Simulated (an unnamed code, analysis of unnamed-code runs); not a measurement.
# V_Br (site 1) in monolayer MoBr2O2: energy, spin and levels, part 2 of 2

Question: what does V_Br (site 1) cost in monolayer MoBr2O2, which spin state does it take, and where do its states lie against the vacuum level? Model: a cell of 60 host atoms with 1 Br taken out, with vacuum above and below.

unnamed code; plane-wave PAW DFT, PBE; supercells relaxed in a periodic cell with vacuum, the primitive cell and the final single points with the Coulomb interaction cut along the normal.

So far. Step 4 (Band edges against the vacuum level): The band edges were searched for over the zone, on the density of this mesh. The valence top lies 6.97 eV and the conduction bottom 5.52 eV below the vacuum level: a gap of 1.45 eV. Step 5 (Relaxing the neutral defect): With the common shift of the atoms taken out, the largest displacement is 0.60 Å, and the sheet with its defect is 0.65 Å thicker than the perfect one.

## 6. Energies and states on the vacuum scale

Single points with the cut-off give energies without the images along the normal, and levels against the vacuum; the images in the plane remain.

The cell differs from the one that the last finished run ended in (c 19.000 → 37.000 Å).

Contents of q0_M1.point.pbe/input.yaml:

```yaml
crystal:
  lattice:
    - [15.53010861, 0.0, 0.0]
    - [0.0, 11.97294425, 0.0]
    - [0.0, 0.0, 37.0]
  atoms:
    - { symbol: Mo, position: [0.27028459, 0.31833464, 0.49968677] }
    - { symbol: Mo, position: [0.02090891, 0.02796215, 0.5024486] }
[... 22 atom lines left out ...]
    - { symbol: Br, position: [0.27485563, 0.69212352, 0.56963844] }
[... 2 atom lines left out ...]
    - { symbol: O, position: [0.39794679, 0.66861156, 0.50304292] }
[... 17 atom lines left out ...]
    - { symbol: O, position: [0.50378412, 0.50168694, 0.48923569] }
[... 4 atom lines left out ...]
    - { symbol: Mo, position: [0.50547168, 0.70423247, 0.48554527] }
[... 4 atom lines left out ...]
    - { symbol: O, position: [0.50359008, 0.84910837, 0.48945622] }
[... 2 atom lines left out ...]
    - { symbol: O, position: [0.60355791, 0.66979482, 0.5048125] }
  periodic: [true, true, false]
basis:
  ecutwfc: 420
  xc_grid: 2
hamiltonian:
  xc: pbe
kpoints:
  mp_grid: { grid: [1, 1, 1] }
magnetization:
  spin_polarized: true
  initial_magnetization: 1
  spin_locking: { lock_magnetization: hard }
scf:
  occupations: { method: fixed }
  max_iter: 60
output:
  forces: true
  eigenvalues: true
  eigenstates: { localisation: true }
  populations: true
  band_densities: [{ bands: [v1, v1] }, { bands: [c1, c1] }]
  dos: { e_range: [-4, 4], de: 0.05, method: smearing }
  write_density: true
  write_potential: true
  volumetric_format: npy
checkpoint:
  write: "../q0_M1.point.pbe.run"
  compress: false
  write_wavefunctions: false
  write_every: 100000
```

Started as:

```console
$ dft run input.yaml --threads 4 --pin off --max-ram 10362MiB --backend cpu --events-out ev --progress --plain --runs-dir out
```

The job ended after 7 min (4 threads of Arm Neoverse V1, shared host; peak memory 7.2 GiB; 27 min of CPU time).

With the cut-off the largest force on the relaxed structure is 0.030 eV/Å, so the structure stays at rest.

From eigenstates.tsv, first k-point; energies on the run's zero. The participation number counts the atoms that a state is spread over, of 59; bands count from 0.

```
spin  band  energy (eV)  occupation  participation  largest share on  share
down   230       -7.193        1.00           12.2              Br42   0.12
down   231       -7.139        1.00            8.4              Br22   0.19
down   232       -7.100        1.00            5.4              Br23   0.32
down   233       -7.014        1.00           17.5              Br24   0.09
down   234       -6.990        1.00           12.3              Br23   0.16
down   235       -6.957        1.00           13.5               Br5   0.13
down   236       -5.469        0.00           26.9              Mo11   0.08
down   237       -5.381        0.00            7.3              Mo11   0.23
down   238       -5.313        0.00           20.6              Mo31   0.11
down   239       -5.278        0.00           21.0              Mo30   0.10
down   240       -5.169        0.00           11.2              Mo50   0.18
  up   231       -7.189        1.00           14.9              Br53   0.11
  up   232       -7.144        1.00            9.1              Br22   0.18
  up   233       -7.020        1.00           16.0              Br23   0.12
  up   234       -6.999        1.00           12.1               Br6   0.13
  up   235       -6.960        1.00           13.1               Br5   0.15
  up   236       -5.856        1.00            5.5              Mo11   0.34
  up   237       -5.507        0.00           24.5              Mo11   0.11
  up   238       -5.315        0.00           20.5              Mo31   0.11
  up   239       -5.278        0.00           21.4              Mo30   0.10
  up   240       -5.172        0.00           21.3              Mo31   0.11
  up   241       -5.169        0.00           11.8              Mo50   0.18
```

Under PBE at the zone centre alone, the highest filled state is spin up, spread over 6 of 59 atoms, and the lowest empty one, 0.35 eV above it, is spin up, spread over 25 of 59 atoms.

Löwdin populations of the atoms near the centre, and their excess over far atoms of the same element, which can also hold differences between inequivalent host sites (the log counts sites from 0):

```
atom  distance from the centre (Å)  electrons  excess
 O59                          2.76      6.483   0.046
 O28                          2.80      6.559   0.122
Mo51                          2.99     12.525  -0.165
 O46                          3.43      6.390  -0.047
Br25                          3.52      7.170   0.045
 O56                          3.56      6.483   0.045
Br55                          3.74      7.104  -0.021
 Br5                          3.84      7.134   0.009
```

The largest moments in the atoms' spheres: Mo11 0.24, Mo21 0.08, Br23 0.07, Br25 0.06, Br22 0.03, Br44 0.03 μB.

Spin density in the ca plane at fractional y = 0.666, through the centre, with atoms of Mo and Br and O within 0.45 Å of it.

Ten even steps from '0' (-0.04 e/Å³) to '9' (0.23 e/Å³), each cell a mean:
```
11111111122111221221122211111111111111111111
11111111111111111111111111111111111111111111
11111111111111111111111111111111111111111111
11111111111111111111111111111111111111111111
11111111111111111111111111111111111111111111
11111111111111111111111111111111111111111111
11111111111111111111111111111111111111111111
11111111111111111111111111111111111111111111
11111111111111111111111111111111111111111111
11111111111111111111111111111111111111111111
11111111111111111111111111111111111111111111
11111111111111111111111111111111111111111111
11111111111111111111111111111111111111111111
11111111111111111111111111111111111111111111
11111111111111111111111111111111111111111111
11111111221111221221112221111111111111111111
11111112232113784952112221111111111111111111
11111111111112586841111111111111111111111111
11111111232112673852112221111111111111111111
11111111111111211111111111111111111111111111
11111111111111100011111111111111111111111111
11111111111111211111111111111111111111111111
11111112221111332321111221111111111111111111
11111111111111232321111111111111111111111111
```
Columns run along c (16.0 Å, from fractional 0.35 to 0.78 of the cell), rows up along a (15.5 Å). Atoms in or near the plane, at fractional coordinates: Mo at (0.50, 0.27), Mo at (0.50, 0.03), Br at (0.44, 0.01), Br at (0.44, 0.27), Br at (0.57, 0.27), O at (0.50, 0.40), O at (0.50, 0.14), Mo at (0.50, 0.77), Br at (0.57, 0.01), Br at (0.42, 0.51), Br at (0.44, 0.75), Br at (0.57, 0.74), O at (0.50, 0.88), O at (0.50, 0.60).

Electrostatic potential energy in the ca plane at fractional y = 0.666, through the centre, with atoms of Mo and Br and O within 0.45 Å of it. With pseudopotentials it is smooth inside the atoms' cores, unlike the true potential.

Ten even steps from '0' (-72 eV) to '9' (0 eV), each cell a mean:
```
99999997312688765689852248999999999999999999
99999999999999977899999999999999999999999999
99999999999999731489999999999999999999999999
99999999999999854689999999999999999999999999
99999999877897411268988899999999999999999999
99999996200487200047731158999999999999999999
99999997311588644578720048999999999999999999
99999999888999998999987789999999999999999999
99999999999999975799999999999999999999999999
99999999999999731489999999999999999999999999
99999864468886556899999999999999999999999999
99999710017851015899999999999999999999999999
99999853358864246899999999999999999999999999
99999999999998755799999999999999999999999999
99999999999999732599999999999999999999999999
99999999999999876899999999999999999999999999
99999997424788521368852258999999999999999999
99999995000487300048730027999999999999999999
99999998545898643579986689999999999999999999
99999999999999865799999999999999999999999999
99999999999999732489999999999999999999999999
99999999999999865789999999999999999999999999
99999998645788511268874479999999999999999999
99999995000377400158710017999999999999999999
```
Columns run along c (16.0 Å, from fractional 0.35 to 0.78 of the cell; values clipped at the 3rd and 97th percentile), rows up along a (15.5 Å). Atoms in or near the plane, at fractional coordinates: Mo at (0.50, 0.27), Mo at (0.50, 0.03), Br at (0.44, 0.01), Br at (0.44, 0.27), Br at (0.57, 0.27), O at (0.50, 0.40), O at (0.50, 0.14), Mo at (0.50, 0.77), Br at (0.57, 0.01), Br at (0.42, 0.51), Br at (0.44, 0.75), Br at (0.57, 0.74), O at (0.50, 0.88), O at (0.50, 0.60).

Valence density in the ca plane at fractional y = 0.666, through the centre, with atoms of Mo and Br and O within 0.45 Å of it. It is the smooth field of the valence electrons, not physical close to the nuclei.

Ten steps, logarithmic in the rise over the least value, from '0' (0.0 e/Å³) to '9' (6.4 e/Å³), each cell a mean:
```
00000135666543456533456654200000000000000000
00000012343322466532234432100000000000000000
00000000011113699852101100000000000000000000
00000001111113578742111110000000000000000000
00000013455434689853344432100000000000000000
00000135655655899975565654200000000000000000
00000135666544577644565654200000000000000000
00000012444322223222345542100000000000000000
00000001111112478642111110000000000000000000
00000123322123699852000000000000000000000000
00002455554345677531000000000000000000000000
00013564565468986310000000000000000000000000
00002456654457875310000000000000000000000000
00000123332124688641000000000000000000000000
00000001111113699852101100000000000000000000
00000012333222466532234432100000000000000000
00000135666544688854456654200000000000000000
00000145555655899974565565210000000000000000
00000124555533577643345543100000000000000000
00000012232212577642112211000000000000000000
00000000000013699852100000000000000000000000
00000001222223467642222221000000000000000000
00000124555544689854455553200000000000000000
00000135545655799865564465310000000000000000
```
Columns run along c (16.0 Å, from fractional 0.35 to 0.78 of the cell), rows up along a (15.5 Å). Atoms in or near the plane, at fractional coordinates: Mo at (0.50, 0.27), Mo at (0.50, 0.03), Br at (0.44, 0.01), Br at (0.44, 0.27), Br at (0.57, 0.27), O at (0.50, 0.40), O at (0.50, 0.14), Mo at (0.50, 0.77), Br at (0.57, 0.01), Br at (0.42, 0.51), Br at (0.44, 0.75), Br at (0.57, 0.74), O at (0.50, 0.88), O at (0.50, 0.60).

Formation energy from total energies, with Br (solid Br2 (Cmce)) as references:

| total moment (μB) | formation energy (eV) |
| --- | --- |
| 1 | 1.08 |

Levels in the gap that spread over about a quarter of the atoms at most (wider ones, and those within about 0.1 eV of an edge, are left out):

| spin | occupation | above the perfect sheet's valence top (eV) | atoms it spreads over |
| --- | --- | --- | --- |
| up | 1.00 | 1.11 | 5.5 |

## 7. Summary of results

| Item | Value |
| --- | --- |
| valence top of the perfect sheet below vacuum | 6.97 eV |
| gap of the perfect sheet (PBE) | 1.45 eV |
| largest displacement, common shift taken out | 0.60 Å |
| atoms nearest to the centre | O 2.76, O 2.80, Mo 2.99, O 3.43, Br 3.52, O 3.56 Å |
| formation energy, elements as references (PBE) | 1.08 eV |
| moment of the lowest state among those obtained | 1 μB |
| levels over 0.1 eV inside the gap, on about a quarter of the atoms or fewer | 1 |

**Reading.** Under PBE the neutral defect costs 1.08 eV against the perfect sheet and the elements' reference phases, with the moment held at 1 μB, the only one obtained. 1 localised Kohn–Sham level lies inside the gap, counting those on about a quarter of the atoms or fewer and clear of the band edges; the highest filled one is 1.11 eV above the valence top. What this leaves open: the images lie 12.0 Å apart in the plane; semilocal functionals make the gap too small and spread bound carriers; Kohn–Sham levels are not transition levels, and excitons, strong in sheets, are left out; a free-standing sheet, no substrate.

[Logs are printed without paths, hosts, clocks, repeated set-up lines and the standing remarks that a program may print on its own settings, such as how far it seeks lower states.]

[Hosts, paths, dates, database ids (printed as entryN), source tags and the programs' standing remarks are cut or masked in the printed files.]

[Maps of the electrostatic potential energy from the unnamed code leave out the sawtooth potential of an applied field or a dipole correction, so their vacuum need not be flat.]
